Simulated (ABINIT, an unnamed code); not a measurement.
# YbP (Fm-3m): phonons and their coupling to the electrons, part 6 of 6

Wanted: the coupling constant λ of YbP (Fm-3m) at ambient pressure.

ABINIT 10.8.3; DFT PBE, scalar-relativistic, plane waves, PseudoDojo norm-conserving, 4f in core pseudopotentials.

So far, electron-phonon coupling constant: step 10 (coupling on the Fermi surface) 0.128; step 11 (integration Gaussian, broadening 0.005 Ha) 0.149; step 12 (integration Gaussian, broadening 0.01 Ha) 0.152. Also logarithmic mean frequency weighted by the coupling (K): step 10 324; step 11 319; step 12 316.

**14. A second program**

A second program on the same cell, potentials, cutoff and meshes tests the implementation of the phonon response, not its convergence. Its couplings are summed in its own way.

This step: DFT PBE, scalar-relativistic, plane waves, norm-conserving pseudopotentials, 4f in core (unnamed code).

Contents of input.yaml:

```yaml
crystal:
  lattice:
    - [0.0, 2.7756197326, 2.7756197326]
    - [2.7756197326, 0.0, 2.7756197326]
    - [2.7756197326, 2.7756197326, 0.0]
  atoms:
    - { symbol: Yb, position: [0.5, 0.5, 0.5] }
    - { symbol: P, position: [0.0, 0.0, 0.0] }
kpoints:
  mp_grid: { grid: [8, 8, 8] }
hamiltonian:
  xc: pbe
  pseudopotentials:
    kind: nc
    paw: { Yb: "pseudopotentials/pbe/nc/lanthanide_3plus/Yb.nc.paw" }
    accuracy: standard
scf:
  occupations: { method: gaussian, width: 0.27211 }
output:
  eigenvalues: true
basis:
  ecutwfc: 517.016
phonons:
  method: dfpt
  qmesh: [4, 4, 4]
  temperatures: { t_max: 1000, t_step: 50 }
  qpath:
    path:
      - [[0.0, 0.0, 0.0], [0.5, 0.0, 0.5], [0.625, 0.25, 0.625]]
      - [[0.375, 0.375, 0.75], [0.0, 0.0, 0.0], [0.5, 0.5, 0.5], [0.5, 0.25, 0.75], [0.5, 0.0, 0.5]]
    npoints: 10
  electrical_resistivity: { temperatures: [77, 300], mesh: [16, 16, 16] }
```

On the command line:

```sh
$ dft run input.yaml --threads 8 --pin off --max-ram 16384MiB --backend cpu --events-out ev --progress --plain --runs-dir out
```

Numbers of over 12 decimals in the logs are rounded to 6 here.

Output:

```text
Warning: basis.ecutwfc = 517.016 eV is below the records' recommended 680.284656 eV, and the density's cutoff is lower with it unless basis.ecutrho_ratio is high enough to keep the records' density cutoff: compare with a run at a higher cutoff
Engine: dft, aarch64-unknown-linux-gnu
Pseudopotentials: kind: nc
Pseudopotential: Yb, nc, valence charge 11, recommended cutoff 680.284656 eV (normal), <dir>
Pseudopotential: P, nc, valence charge 5, recommended cutoff 598.650497 eV (normal), P.nc.paw (PseudoDojo's, or run here from an input of PseudoDojo's; its table is named by hamiltonian.pseudopotentials.accuracy)
Functional definition: PBE
  parameter kappa = 0.804
  parameter beta = 0.066725
  exchange = pbe_x(kappa = kappa, mu = beta*pi^2/3)
  correlation = pbe_c(beta = beta)
Crystal: 2 atoms, lattice volume = 42.767 Å³
Basis set: ecut = 517.016 eV, 1139 PW (Γ), exchange–correlation on 60×60×60 points (8 copies of the dense FFT grid, shifted against one another)
Bands: 12, of which v1, the nominal top of the filled ones, is band 8 counted from 1 (7 counted from 0)
Symmetry: 48 space group operations
k-points: 29 of 512
Non-local potential: Yb, projectors of the file, l = 0: 2, l = 1: 2, l = 2: 2, l = 3: 2
Non-local potential: P, projectors of the file, l = 0: 2, l = 1: 2, l = 2: 2
Initial density: superposition of atomic densities (chi_scale 0.1, normalization cell)
Initial wavefunctions: pseudopotential atomic-orbital guess
Functional: x = pbe(κ = 0.804, μ = 0.219515), c = pbe(β = 0.066725)
SCF iter   1: F=—  HF=-1459.488868 eV  |F-HF|=—  |Δ(HF+E_count)|=         —  Δρ=4.34e-2  dr2=1.56e0  ethr=3.10e-3  ⟨swp⟩=4.9  Hψ=1882  notcnv=0
preconditioner: auto → Kerker (q_TF=auto, 2.316 Å⁻¹)  [metal: Δε(μ)=0.138 eV  Ē_g=8.635 eV  σ=0.272 eV  W_gap=0.28  n_scr=14 (ndim 8)  ℏωp=16.1 eV  f_vac=0.000  D(μ)=0.10/eV (n_scr^D=0)]
SCF iter   2: F=—  HF=-1459.167016 eV  |F-HF|=—  |Δ(HF+E_count)|=   3.22e-1  Δρ=2.32e-2  dr2=4.00e-1  ethr=3.10e-3  ⟨swp⟩=1.9  Hψ=626  notcnv=0
SCF iter   3: F=—  HF=-1459.078936 eV  |F-HF|=—  |Δ(HF+E_count)|=   8.81e-2  Δρ=4.40e-3  dr2=6.12e-3  ethr=2.50e-3  ⟨swp⟩=2.0  Hψ=568  notcnv=0
SCF iter   4: F=—  HF=-1459.082232 eV  |F-HF|=—  |Δ(HF+E_count)|=   3.30e-3  Δρ=6.15e-4  dr2=1.93e-4  ethr=3.83e-5  ⟨swp⟩=2.4  Hψ=685  notcnv=0
SCF iter   5: F=—  HF=-1459.082240 eV  |F-HF|=—  |Δ(HF+E_count)|=   7.74e-6  Δρ=1.34e-4  dr2=8.43e-6  ethr=1.21e-6  ⟨swp⟩=2.7  Hψ=550  notcnv=0
SCF iter   6: F=—  HF=-1459.082242 eV  |F-HF|=—  |Δ(HF+E_count)|=   1.82e-6  Δρ=3.58e-5  dr2=8.27e-7  ethr=5.27e-8  ⟨swp⟩=2.6  Hψ=461  notcnv=0
SCF iter   7: F=—  HF=-1459.082242 eV  |F-HF|=—  |Δ(HF+E_count)|=   1.35e-7  Δρ=6.24e-6  dr2=1.90e-8  ethr=5.17e-9  ⟨swp⟩=2.2  Hψ=457  notcnv=0
SCF iter   8: F=—  HF=-1459.082242 eV  |F-HF|=—  |Δ(HF+E_count)|=   2.87e-9  Δρ=9.09e-7  dr2=2.22e-10  ethr=1.19e-10  ⟨swp⟩=2.1  Hψ=567  notcnv=0
SCF iter   9: F=-1459.082242 eV  HF=-1459.082242 eV  |F-HF|=1.59e-12  |Δ(HF+E_count)|=  2.39e-11  Δρ=9.02e-8  dr2=2.21e-12  ethr=1.00e-12  ⟨swp⟩=6.2  Hψ=1502  notcnv=0
SCF 1 converged in 9 iterations: F = -1459.082242 eV  dr2 = 2.21e-12
Initial density: read from a saved state, or passed on in memory by an earlier SCF of this step, an earlier step, the calling program or the single point that the run made first
iter 1 solved again at ethr=1.23e-6 eV; its pass at ethr=3.10e-3 eV (dr2=1.96e-4 eV) is discarded
[...]
eigensolver tolerance schedule: the retry pair's looser diagonalisation over-reported the residual by 52517.79 of it (diagonalisation noise at an unbounded share of the residual, at the tolerance the schedule requests for it); recorded, not acted on — ethr = c·dr2/N_el stays at c = 1.0e-1
preconditioner: auto → none  [insulator: Δε(μ)=0.511 eV  Ē_g=8.000 eV  σ=0.272 eV  W_gap=0.66  n_scr=14 (ndim 8)  ℏωp=16.1 eV  f_vac=0.000  D(μ)=0.19/eV (n_scr^D=0)  ε∞_Penn≈5.0]
[...]
SCF iter   7: F=-1459.082242 eV  HF=-1459.082242 eV  |F-HF|=4.77e-12  |Δ(HF+E_count)|=  2.50e-12  Δρ=9.74e-8  dr2=6.29e-12  ethr=1.00e-12  ⟨swp⟩=1.8  Hψ=518  notcnv=0
SCF 2 converged in 7 iterations: F = -1459.082242 eV  dr2 = 6.29e-12
phonons: the bands overlap, so this run is a metal and interpolates without the dipole-dipole term. If the crystal is really an insulator or semiconductor, its LO-TO splitting is missing
NSCF: frozen V_eff on 29 k-points
NSCF: frozen V_eff on 59 k-points
DFPT response loops at q = (0, 0, 0) (fractional): preconditioner auto → Kerker (q_TF=auto, 2.316 Å⁻¹) (partly filled bands, converged f_vac=0.000); β = 1.00, the filter's whole step (`scf.mixing.beta` (0.50) is not read by the response loops under this deck's `scf.mixing.preconditioner`; to damp them name `kerker` or `kerker_dos`, under which they read `scf.mixing.beta`, and type it under 1.00, their step now; both keys bind the ground state too); Broyden in place of MSR1
NSCF: frozen V_eff on 576 k-points
DFPT response loops at q = (0, 0, 0.25) (fractional): mixed as the last ones told, above
NSCF: frozen V_eff on 300 k-points
DFPT response loops at q = (0, 0, -0.5) (fractional): mixed as the last ones told, above
NSCF: frozen V_eff on 328 k-points
DFPT response loops at q = (0, 0.25, 0.25) (fractional): mixed as the last ones told, above
NSCF: frozen V_eff on 1024 k-points
DFPT response loops at q = (0, 0.25, -0.5) (fractional): mixed as the last ones told, above
NSCF: frozen V_eff on 576 k-points
DFPT response loops at q = (0, 0.25, -0.25) (fractional): mixed as the last ones told, above
NSCF: frozen V_eff on 190 k-points
DFPT response loops at q = (0, -0.5, -0.5) (fractional): mixed as the last ones told, above
NSCF: frozen V_eff on 328 k-points
DFPT response loops at q = (0.25, -0.5, -0.25) (fractional): mixed as the last ones told, above
SCF iter   1: F=—  HF=-1459.488868 eV  |F-HF|=—  |Δ(HF+E_count)|=         —  Δρ=4.34e-2  dr2=1.56e0  ethr=3.10e-3  ⟨swp⟩=4.9  Hψ=1882  notcnv=0
SCF iter   2: F=—  HF=-1459.167016 eV  |F-HF|=—  |Δ(HF+E_count)|=   3.22e-1  Δρ=2.32e-2  dr2=4.00e-1  ethr=3.10e-3  ⟨swp⟩=1.9  Hψ=626  notcnv=0
SCF iter   3: F=—  HF=-1459.078936 eV  |F-HF|=—  |Δ(HF+E_count)|=   8.81e-2  Δρ=4.40e-3  dr2=6.12e-3  ethr=2.50e-3  ⟨swp⟩=2.0  Hψ=568  notcnv=0
SCF iter   4: F=—  HF=-1459.082232 eV  |F-HF|=—  |Δ(HF+E_count)|=   3.30e-3  Δρ=6.15e-4  dr2=1.93e-4  ethr=3.83e-5  ⟨swp⟩=2.4  Hψ=685  notcnv=0
SCF iter   5: F=—  HF=-1459.082240 eV  |F-HF|=—  |Δ(HF+E_count)|=   7.74e-6  Δρ=1.34e-4  dr2=8.43e-6  ethr=1.21e-6  ⟨swp⟩=2.7  Hψ=550  notcnv=0
SCF iter   6: F=—  HF=-1459.082242 eV  |F-HF|=—  |Δ(HF+E_count)|=   1.82e-6  Δρ=3.58e-5  dr2=8.27e-7  ethr=5.27e-8  ⟨swp⟩=2.6  Hψ=461  notcnv=0
SCF iter   7: F=—  HF=-1459.082242 eV  |F-HF|=—  |Δ(HF+E_count)|=   1.35e-7  Δρ=6.24e-6  dr2=1.90e-8  ethr=5.17e-9  ⟨swp⟩=2.2  Hψ=457  notcnv=0
SCF iter   8: F=—  HF=-1459.082242 eV  |F-HF|=—  |Δ(HF+E_count)|=   2.87e-9  Δρ=9.09e-7  dr2=2.22e-10  ethr=1.19e-10  ⟨swp⟩=2.1  Hψ=567  notcnv=0
SCF iter   9: F=-1459.082242 eV  HF=-1459.082242 eV  |F-HF|=1.36e-12  |Δ(HF+E_count)|=  1.91e-11  Δρ=8.99e-8  dr2=2.16e-12  ethr=1.00e-12  ⟨swp⟩=3.0  Hψ=907  notcnv=0
SCF 3 converged in 9 iterations: F = -1459.082242 eV  dr2 = 2.16e-12
NSCF: frozen V_eff on 29 k-points
NSCF: frozen V_eff on 29 k-points
[...]
SCF converged after 9 iterations
Free energy (F): -1459.082242 eV
Harris-Foulkes:  -1459.082242 eV  (|F-HF|=1.59e-12)
Internal energy: -1459.075316 eV  (E = F + TS)
E sigma→0 (E₀):  -1459.078779 eV
Entropy (-TS):   -0.006925 eV (-3.463 meV/atom)
Fermi energy:    9.912246 eV
--- Per-component energies (eV) ---
  E_band       = -134.141373
  E_kinetic    = 389.369088
  E_local      = -645.186037  (includes V_loc(G=0)·N_el)
  E_nonlocal   = -1.898625
  E_hartree    = 200.169209
  E_xc         = -377.877281
  E_vxc        = -276.764196  (∫ρ·V_xc dr)
  E_ewald      = -1023.651671
  E_smearing   = -0.006925  (= −TS)
  E_closure    = -0.000000  (closes the sum)
  Σ components = -1459.082242   (vs F -1459.082242, Δ=0.00e0)
--- Band table (eV; the first three rows and the last of 29) ---
  k-point 0: bands = [... 4 lower, -0.9746, 10.4415, 10.4415, 10.4415, 11.6153, 11.6153, 11.6153, 12.4252]
  k-point 1: bands = [... 4 lower, -0.7578, 9.1214, 9.6592, 9.6592, 11.9642, 11.9642, 12.0280, 13.4524]
  k-point 2: bands = [... 4 lower, -0.1657, 7.2764, 8.7003, 8.7003, 12.3885, 12.7532, 12.7532, 15.3279]
  k-point 28: bands = [... 4 lower, 0.7520, 7.3558, 7.3981, 7.3981, 13.1799, 13.1799, 13.6879, 15.7200]
--- Phonons (Γ-DFPT): 2 representative perturbations + reference (Σ response iterations 7) ---
  ASR residual: 6.267e-5 → 0.000e0 eV/Å²; symmetrization residual: 1.332e-7 eV/Å²
  ASR residual per site (eV/Å²): 6.27e-5 1.09e-5
  Γ frequencies (cm⁻¹): 0.00 0.00 0.00 236.02 236.02 236.02
--- Phonons (arbitrary-q DFPT): 8 irreducible q on the 4×4×4 mesh ---
  q = [0.0000, 0.0000, 0.0000] (star 1, of the zone-centre solve; hermiticity 4.95e-8, symmetrization 1.53e-14): -0.00 0.00 0.00 236.02 236.02 236.02
  q = [0.0000, 0.0000, 0.2500] (star 8, 2 solved perturbations on 288 of 512 k-point pairs; hermiticity 1.59e-10, symmetrization 5.42e-14, the responses' own estimated error 2.9e-7 eV/Å²): 70.03 70.03 105.27 247.27 247.27 304.55
  q = [0.0000, 0.0000, -0.5000] (star 4, 2 solved perturbations on 150 of 512 k-point pairs; hermiticity 2.63e-14, symmetrization 4.94e-14, the responses' own estimated error 2.8e-7 eV/Å²): 96.19 96.19 155.45 256.88 256.88 317.28
  q = [0.0000, 0.2500, 0.2500] (star 6, 4 solved perturbations in 528 linear systems a pass and spin channel, the states on 164 of 512 k-point pairs; hermiticity 4.01e-10, symmetrization 6.69e-14, the responses' own estimated error 2.9e-7 eV/Å²): 61.21 61.21 111.83 248.31 248.31 294.02
  q = [0.0000, 0.2500, -0.5000] (star 24, 4 solved perturbations in 1600 linear systems a pass and spin channel, the states on 512 of 512 k-point pairs; hermiticity 4.22e-10, symmetrization 2.76e-14, the responses' own estimated error 2.8e-7 eV/Å²): 91.22 99.00 124.79 254.79 272.22 299.37
  q = [0.0000, 0.2500, -0.2500] (star 12, 4 solved perturbations in 904 linear systems a pass and spin channel, the states on 288 of 512 k-point pairs; hermiticity 1.96e-10, symmetrization 4.67e-14, the responses' own estimated error 2.8e-7 eV/Å²): 81.92 95.52 135.02 259.86 268.36 305.25
  q = [0.0000, -0.5000, -0.5000] (star 3, 4 solved perturbations in 308 linear systems a pass and spin channel, the states on 95 of 512 k-point pairs; hermiticity 1.53e-9, symmetrization 5.26e-14, the responses' own estimated error 2.8e-7 eV/Å²): 83.36 83.36 104.07 246.91 246.91 288.05
  q = [0.2500, -0.5000, -0.2500] (star 6, 4 solved perturbations in 502 linear systems a pass and spin channel, the states on 164 of 512 k-point pairs; hermiticity 7.56e-10, symmetrization 5.87e-14, the responses' own estimated error 2.8e-7 eV/Å²): 95.56 95.56 119.38 276.69 276.69 285.15
  sum rule: each row above includes the acoustic sum rule's correction from the zone centre's row sums; it moved no ω² by more than (0.31 cm⁻¹)²
  mesh force constants: q→R imaginary residual 3.27e-18; ASR residual 6.267e-5 → 0.000e0 eV/Å²; symmetrization residual 1.243e-14 eV/Å²
  interpolated dispersion: 62 rows × 6 modes
  density of states and harmonic sums: on the 20×20×20 q-mesh, interpolated from the force constants of a 4×4×4 supercell (no non-analytic term)
  largest difference from the sums on the solved wave vectors: F 1.26e-2 eV, S 1.67e-5 and C_V 4.01e-6 eV/K
  zero-point energy: 0.068973 eV/cell   skipped modes (ω ≤ 0): 3   left out of the sums: 6.25e-5 of the cell's modes: C_V's classical limit lies that fraction below 3 k_B per atom; for a crystal, a wire or a layer, F and S can be off by more, and a phonons.interpolated_qmesh denser along its periods is the remedy for the sampling
--- Electrical resistivity: potentials and phonons of a 4×4×4 supercell ---
  scattering by harmonic phonons alone, with no dipole-dipole term; scattering by other electrons, impurities, surfaces and spin disorder is left out, and so is spin–orbit coupling
  the resistivity is that of a variational response, whose dependence on the energy is improved iteratively
  at the Fermi level of each mesh (of a tensor a third of its trace):
           mesh   spin    states/(eV spin)  plasma energy (eV)         λ      λ_tr    ħω_log (meV)
       16×16×16                     0.1005              2.4225    0.1106    0.1187          25.062
          8×8×8                     0.0969              2.0993    0.0998    0.1042          26.193
          4×4×4                     0.0782              1.6996    0.0814    0.0844          24.399
  resistivity on the deck's mesh, µΩ·cm:
     T (K)       trace/3  mesh converged            xx            yy            zz    lowest order   relaxation time
     77.00      1.5391e0              no      1.5391e0      1.5391e0      1.5391e0        1.9854e0          1.4927e0
    300.00      2.1533e1              no      2.1533e1      2.1533e1      2.1533e1        2.1945e1          2.0391e1
  mean free path at 77 K (of a tensor a third of its trace): 460 nm by what each carries, 389 by the Fermi surface alone
  Hall coefficient in a weak field at 77 K (a third of the trace): 1.323e-9 m³/C (as a tensor it moves by 46.8 % between the two finest meshes); by each state's relaxation time: (none: it, or that of a finer mesh, parts from a neighbouring mesh's by over half of the finer one's); by a constant relaxation time: -1.029e-9 m³/C
  mean free path at 300 K (of a tensor a third of its trace): 29.5 nm by what each carries, 27.8 by the Fermi surface alone
  Hall coefficient in a weak field at 300 K (a third of the trace): -1.028e-10 m³/C (as a tensor it moves by 38.4 % between the two finest meshes); by each state's relaxation time: -3.917e-10 m³/C; by a constant relaxation time: -1.032e-9 m³/C
  the resistivity times a path that all electrons share, by the Fermi surface of the deck's mesh alone (a third of the trace): 5.980e-15 Ω·m²
  not converged in the mesh (λ; λ_tr; the resistivity at 77 K by 13.52 %; the resistivity at 300 K by 15.78 %): between neighbouring meshes, the two finest first, λ moves by 9.73 % and 18.41 %, λ_tr by 12.17 % and 19.02 % and the resistivity by up to 15.78 % and 56.36 %; an estimate, no bound, puts it up to 1.8e-8 % above the Boltzmann equation's exact value after up to 4 iterations (at most 30 are made, fewer where the estimate is under 1.0e-6 % of each spin channel's own resistivity)
  vibrations of 64 cells: unjudged by the run; compare a larger repeat
  the changes of the potential over all sites missed a rigid shift's by 0.00 % (the site terms' by 0.00 %)
  at the force constants' own smearing the fine mesh and the k-points of their solves give squared frequencies that differ by 2.3 % of the larger at the most, at (0, 0, 0)
```

It took 1.8 min on 8 threads of Arm Neoverse V2, shared host; peak memory 4.9 GiB; 13 min of CPU time.

Numbers from this step:

* sum-rule residual before enforcement: 6.27e-5 eV/Å²
* mean frequency: 185.5 cm⁻¹
* Debye temperature (second moment): 383 K
* logarithmic mean frequency: 160.9 cm⁻¹
* electron-phonon coupling constant: 0.1106
* logarithmic mean frequency weighted by the coupling: 290.8 K
* highest optical zone-centre mode (no LO-TO term): 236.0 cm⁻¹
* lowest optical zone-centre mode: 236.0 cm⁻¹
* zero-point energy per atom: 34.49 meV
* vibrational entropy at 300 K: 32.39 J/(mol atoms K)

The alpha^2 F has structure finer than the step of the table below, so its rows give means over 1 meV, whole bins alone (the curve runs from 0.077 to 39.2 meV). Peaks (meV: height): 31.3: 0.820.

Alpha^2 F against phonon energy; means over each step:

```csv
phonon energy (meV),alpha^2 F
1,1.2e-5
2,2.8e-4
3,0.00117
4,0.00231
5,0.00321
6,0.00410
7,0.00531
8,0.00575
9,0.00574
10,0.0131
11,0.0170
12,0.00857
13,0.00600
14,0.00921
15,0.00614
16,0.00187
17,3.2e-4
18,0
19,0
20,0
21,0
22,0
23,0
24,0
25,0
26,0
27,0
28,0
29,0.0368
30,0.0837
31,0.576
32,0.355
33,0.149
34,0.0810
35,0.0492
36,0.0759
37,0.0484
38,0.00265
```

**15. The two compared: ABINIT PseudoDojo and the unnamed code, PseudoDojo**

Worked out from the results:

```
root-mean-square difference             : 0.02 cm⁻¹
largest difference                      : 0.03 cm⁻¹
root-mean-square difference on the path : 0 cm⁻¹
largest difference on the path          : 0.1 cm⁻¹
```

The two runs side by side. Further quantities:

```csv
quantity,ABINIT PseudoDojo,"unnamed code, PseudoDojo"
λ,0.1277,0.111
ω_log (K),323.7,290.8
```

The interpolated bands of the two lie on top of each other.

At the solved wavevectors the largest difference (acoustic modes at Γ apart) is 0.009 % of the highest mode; λ differs by 15 %.

**16. Outcome**

```yaml
space_group_after_relaxation: Fm-3m
volume_per_atom: 21.4 Å³
highest_optical_zone_centre_mode_no_lo_to_term: 236 cm⁻¹
q_mesh: 4×4×4
lowest_mode_on_the_q_mesh_acoustic_ones_at_the_zone_centre_apart: 61.2 cm⁻¹
zero_point_energy_per_atom: 34.5 meV
heat_capacity_at_300_k: 23.1 J/(mol atoms K)
vibrational_entropy_at_300_k: 32.3 J/(mol atoms K)
electron_phonon_coupling_constant: 0.128
logarithmic_mean_frequency_weighted_by_the_coupling: 323.7 K
density_of_states_at_the_fermi_level: 0.170 states/eV/cell
imaginary_modes_on_the_q_mesh: none
largest_difference_from_dft_pseudodojo: 0.03 cm⁻¹
```

These meshes don't fix the electron-phonon coupling of YbP (Fm-3m): λ on the q mesh runs from 0.13 to 0.15 with the way of summing, weak coupling throughout. YbP (Fm-3m) is dynamically stable on the 4×4×4 mesh; its spectrum reaches 319 cm⁻¹. At the PBE level the optical modes of YbP (Fm-3m) at the zone centre lie at 236 cm⁻¹. The base run prints -3.6 GPa, mostly the error of a finite basis; the relaxation, with a smoothed and higher cutoff, had brought the cell to rest. An error of this size shows a cutoff that is short for these files. λ is 0.13 by tetrahedra on the dense mesh and 0.11 by the unnamed code's sums without a broadening; neither is converged in the meshes. ABINIT PseudoDojo and the unnamed code, PseudoDojo agree to 0.03 cm⁻¹ (0.009 % of the highest mode compared) on all solved modes but the acoustic ones at Γ, without the LO-TO term. These are harmonic frequencies at zero temperature: anharmonic shifts and linewidths and thermal expansion are left out. Spin-orbit coupling is left out, which can matter for the heavy elements here. In a metal the frequencies hang on the k mesh and the smearing, most of all near Kohn anomalies. The 4f electrons are frozen in the core as for a trivalent ion, so their moments and any magnetic order are left out. The unnamed code warns that the cutoff lies 24 % under the one recommended for these files; agreement at one cutoff is not convergence.

[Host names and launcher messages were left out of these logs when they were recorded.]

[Logs are printed without paths, hosts, clocks, repeated set-up lines and the standing remarks that a program may print on its own settings, such as how far it seeks lower states.]

[Hosts, paths, dates, database ids (printed as entryN), source tags and the programs' standing remarks are cut or masked in the printed files.]
